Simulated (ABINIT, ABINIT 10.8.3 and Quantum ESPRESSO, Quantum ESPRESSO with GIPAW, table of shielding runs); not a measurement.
## Shieldings in BaO in space group Fm-3m from a nuclear dipole's orbital moment

Wanted: shieldings of BaO in space group Fm-3m from two unrelated programs, to see how far they agree and what the ZORA terms of the valence add.

Calculated with ABINIT 10.8.3 and Quantum ESPRESSO with GIPAW; DFT, plane-wave PAW; levels as the steps name them.

This is a report of a sequence of runs, with most program output left out.

The database entry behind the starting cell differs from later determinations by our own check (about 0.7 % short), so it need not match the best structure at ambient conditions.

### Step 1. Set-up

The structure is cubic, space group Fm-3m (No. 225). Conventional cell: a = 5.500 Å, b = 5.500 Å, c = 5.500 Å, α = 90.00°, β = 90.00°, γ = 90.00°. Nearest to Ba lie 6 O at 2.75 Å. Nearest to O lie 6 Ba at 2.75 Å. Farther neighbours and most contacts between anions are not listed.

### Step 2. GIPAW: ground state

GIPAW goes first: it uses the crystal's symmetry and gives all sites in one run.

A patched development version of Quantum ESPRESSO; PAW files made with ld1.x from the pslibrary 1.0.0 recipes.

scf.in

```
&control
  calculation = 'scf'
  prefix = 'x'
  outdir = './tmp/'
  pseudo_dir = './'
/
&system
  ibrav = 0
  nat = 2
  ntyp = 2
  ecutwfc = 55
  ecutrho = 330
  nbnd = 10
/
&electrons
  conv_thr = 1.0d-10
  mixing_beta = 0.7
  electron_maxstep = 100
/
ATOMIC_SPECIES
  Ba 137.327 Ba.pbe-spn-kjpaw_psl.1.0.0-gipaw.UPF
  O 15.999 O.pbe-n-kjpaw_psl.1.0.0-gipaw.UPF
CELL_PARAMETERS angstrom
  0.00000000 2.75000000 2.75000000
  2.75000000 0.00000000 2.75000000
  2.75000000 2.75000000 0.00000000
ATOMIC_POSITIONS crystal
  Ba 0.00000000 0.00000000 0.00000000
  O 0.50000000 0.50000000 0.50000000
K_POINTS automatic
  5 5 5 0 0 0
```

The run is started by

```console
$ mpirun -np 4 pw.x -nk 4 -in scf.in > scf.out
```

Elapsed: 9.9 s, on 4 MPI ranks of Arm Neoverse V2, shared host; peak memory 0.41 GiB.

### Step 3. GIPAW: response

nmr.in

```
&inputgipaw
  job = 'nmr'
  prefix = 'x'
  tmp_dir = './tmp/'
  restart_mode = 'from_scratch'
  verbosity = 'low'
  q_gipaw = 0.01
  spline_ps = .true.
  conv_threshold = 1.0d-14
  use_nmr_macroscopic_shape = .false.
  pawproj(1) = .true.
  pawproj(2) = .true.
/
```

The run is started by

```console
$ mpirun -np 4 gipaw.x -in nmr.in > nmr.out
```

Wall time 24 s (4 MPI ranks); peak memory 0.28 GiB.

### Step 4. Converse method: dipole on Ba1; PBE, zora 0, 22 Ha, 3×3×3 (4 shifts)

A nuclear dipole of one atomic unit is put on one atom. The ground state with the dipole is followed by the k-derivatives of the wave functions, and the induced orbital moment, with its sign turned, is the shielding tensor applied to the dipole's direction; the site's symmetry gives the rest. The dipole breaks time reversal, so the whole zone is sampled. JTH 2.0 datasets hold the cores' Lamb term.

run.abi

```
ndtset 2
acell 3*1.0 Angstrom
rprim
  0.00000000 2.75000000 2.75000000
  2.75000000 0.00000000 2.75000000
  2.75000000 2.75000000 0.00000000
natom 2
ntypat 2
znucl 56 8
typat 1 2
xred
  0.00000000 0.00000000 0.00000000
  0.50000000 0.50000000 0.50000000
pseudos "Ba_PBE_JTH.xml, O_PBE_JTH.xml"
ecut 22
pawecutdg 44
pawovlp -1
kptopt 3
ngkpt 3 3 3
nshiftk 4
shiftk 0.5 0.5 0.5  0.5 0 0  0 0.5 0  0 0 0.5
nband 8
occopt 1
nsym 1
symmorphi 0
istwfk *1
chkprim 0
chksymbreak 0
chksymtnons 0
optforces 0
optstress 0
pawcpxocc 2
usexcnhat 0
paral_atom 0
paral_kgb 0
prtden 0
prteig 0
prtebands 0
prtgsr 0
natnd 1
iatnd 1
atndlist 1 0 0
tolvrs1 1d-14
nstep1 50
rfddk2 1
rfdir2 1 1 1
iscf2 -3
getwfk2 -1
orbmag2 2
tolwfr2 1d-18
nstep2 30
prtwf2 0
```

The run is started by

```console
$ abinit run.abi > log
```

Along the dipole the shielding is 4436.8 ppm. The Chern vector, which should vanish, has length 3.3e-06. In mesh series on salts like this, lengths over 2.5e-7 went with errors from several ppm on light ions to many hundreds on heavy ones, so the run counts as not converged.

### Step 5. Converse method: dipole on Ba1; PBE, zora 3, 22 Ha, 3×3×3 (4 shifts)

Against a zora 0 run on the same mesh, two-component wave functions with spin-orbit coupling and the ZORA dipole terms are switched on, to see what they add.

run.abi: that of step 4 with these lines changed.

```diff
@@ -21,4 +21,6 @@
 shiftk 0.5 0.5 0.5  0.5 0 0  0 0.5 0  0 0 0.5
-nband 8
+nband 16
 occopt 1
+zora 3
+nspinor 2
 nsym 1
```

The run is started by

```console
$ abinit run.abi > log
```

Along the dipole the shielding is 4437.3 ppm. The Chern vector, which should vanish, has length 3.8e-08.

### Step 6. A run with a fault

run.abi: that of step 5 with these lines changed.

```diff
@@ -18,9 +18,7 @@
 kptopt 3
-ngkpt 3 3 3
+ngkpt 1 1 1
 nshiftk 4
 shiftk 0.5 0.5 0.5  0.5 0 0  0 0.5 0  0 0 0.5
-nband 16
+nband 8
 occopt 1
-zora 3
-nspinor 2
 nsym 1
```

The run is started by

```console
$ abinit run.abi > log
```

The run ends, but the fault (a 1×1×1 mesh for a small cell) gives 5574.8 ppm where the run without it gave 4436.8, with a Chern vector of length 1.8e-05 for each unit of dipole.

### Step 7. Cost against result

The runs with the dipole on the other atom differ from those above in iatnd alone.

```
                               level  dipole on  shielding along it (ppm)  Chern vector
PBE, zora 0, 22 Ha, 3×3×3 (4 shifts)        Ba1                    4436.8       3.3e-06
PBE, zora 0, 22 Ha, 3×3×3 (4 shifts)         O2                    -475.7       6.1e-07
PBE, zora 3, 22 Ha, 3×3×3 (4 shifts)        Ba1                    4437.3       3.8e-08
PBE, zora 3, 22 Ha, 3×3×3 (4 shifts)         O2                    -490.5       8.0e-07
```

Isotropic shieldings in ppm, all without the macroscopic shape term. Core time is summed over the runs of a row, on shared hosts.

```
                          method  functional  relativity  cutoff             mesh  core time   σ Ba1    σ O2
                           GIPAW         PBE      scalar   55 Ry            5×5×5    2.3 min  4401.4  -474.8
converse (too coarse for a site)         PBE      zora 0   22 Ha  3×3×3, 4 shifts          -  4436.8  -475.7
converse (too coarse for a site)         PBE      zora 3   22 Ha  3×3×3, 4 shifts          -  4437.3  -490.5
```

### Step 8. Results

- σ_iso of 137Ba (Ba1), GIPAW: 4401.4 ppm
- σ_iso of 137Ba (Ba1), converse, zora 0, not converged: 4436.8 ppm
- σ_iso of 17O (O2), GIPAW: -474.8 ppm
- σ_iso of 17O (O2), converse, zora 0, not converged: -475.7 ppm

What this shows: On the one mesh run at this cutoff the Chern vector is over 2.5e-7 for the dipole on Ba1 and O2, so the converse value there is not converged with mesh or cutoff. The converse values lie +35.4 ppm (Ba1) and -0.9 ppm (O2) from GIPAW's. GIPAW's own mesh and cutoff were not varied. Going from zora 0 to zora 3 on the same mesh moves Ba1 by +0.5 ppm and O2 by -14.8 ppm. These runs aren't converged for every site and their mesh errors needn't cancel. That step holds the scalar ZORA dipole terms as well as spin-orbit coupling, for the valence alone: the frozen cores keep their Lamb term, so their own relativistic and spin response, hundreds to thousands of ppm on an atom as heavy as Ba, is missing. The spin response has no exchange-correlation kernel (nspden 1). pw.x replaced augmentation functions and says that this moves results, a possible part of the difference between the programs. This build of gipaw.x prints that it isn't audited and that its numbers are no references by themselves. Atoms are fixed at the given structure, with no thermal motion. The shape term of a sphere, left out, would add about 6 ppm to every shielding, by GIPAW's valence susceptibility.

[Logs are printed without paths, hosts, clocks, repeated set-up lines and the standing remarks that a program may print on its own settings, such as how far it seeks lower states.]

[Hosts, paths, dates, database ids (printed as entryN), source tags and the programs' standing remarks are cut or masked in the printed files.]

[This study's Quantum ESPRESSO runs used a patched development version (8.0dev).]
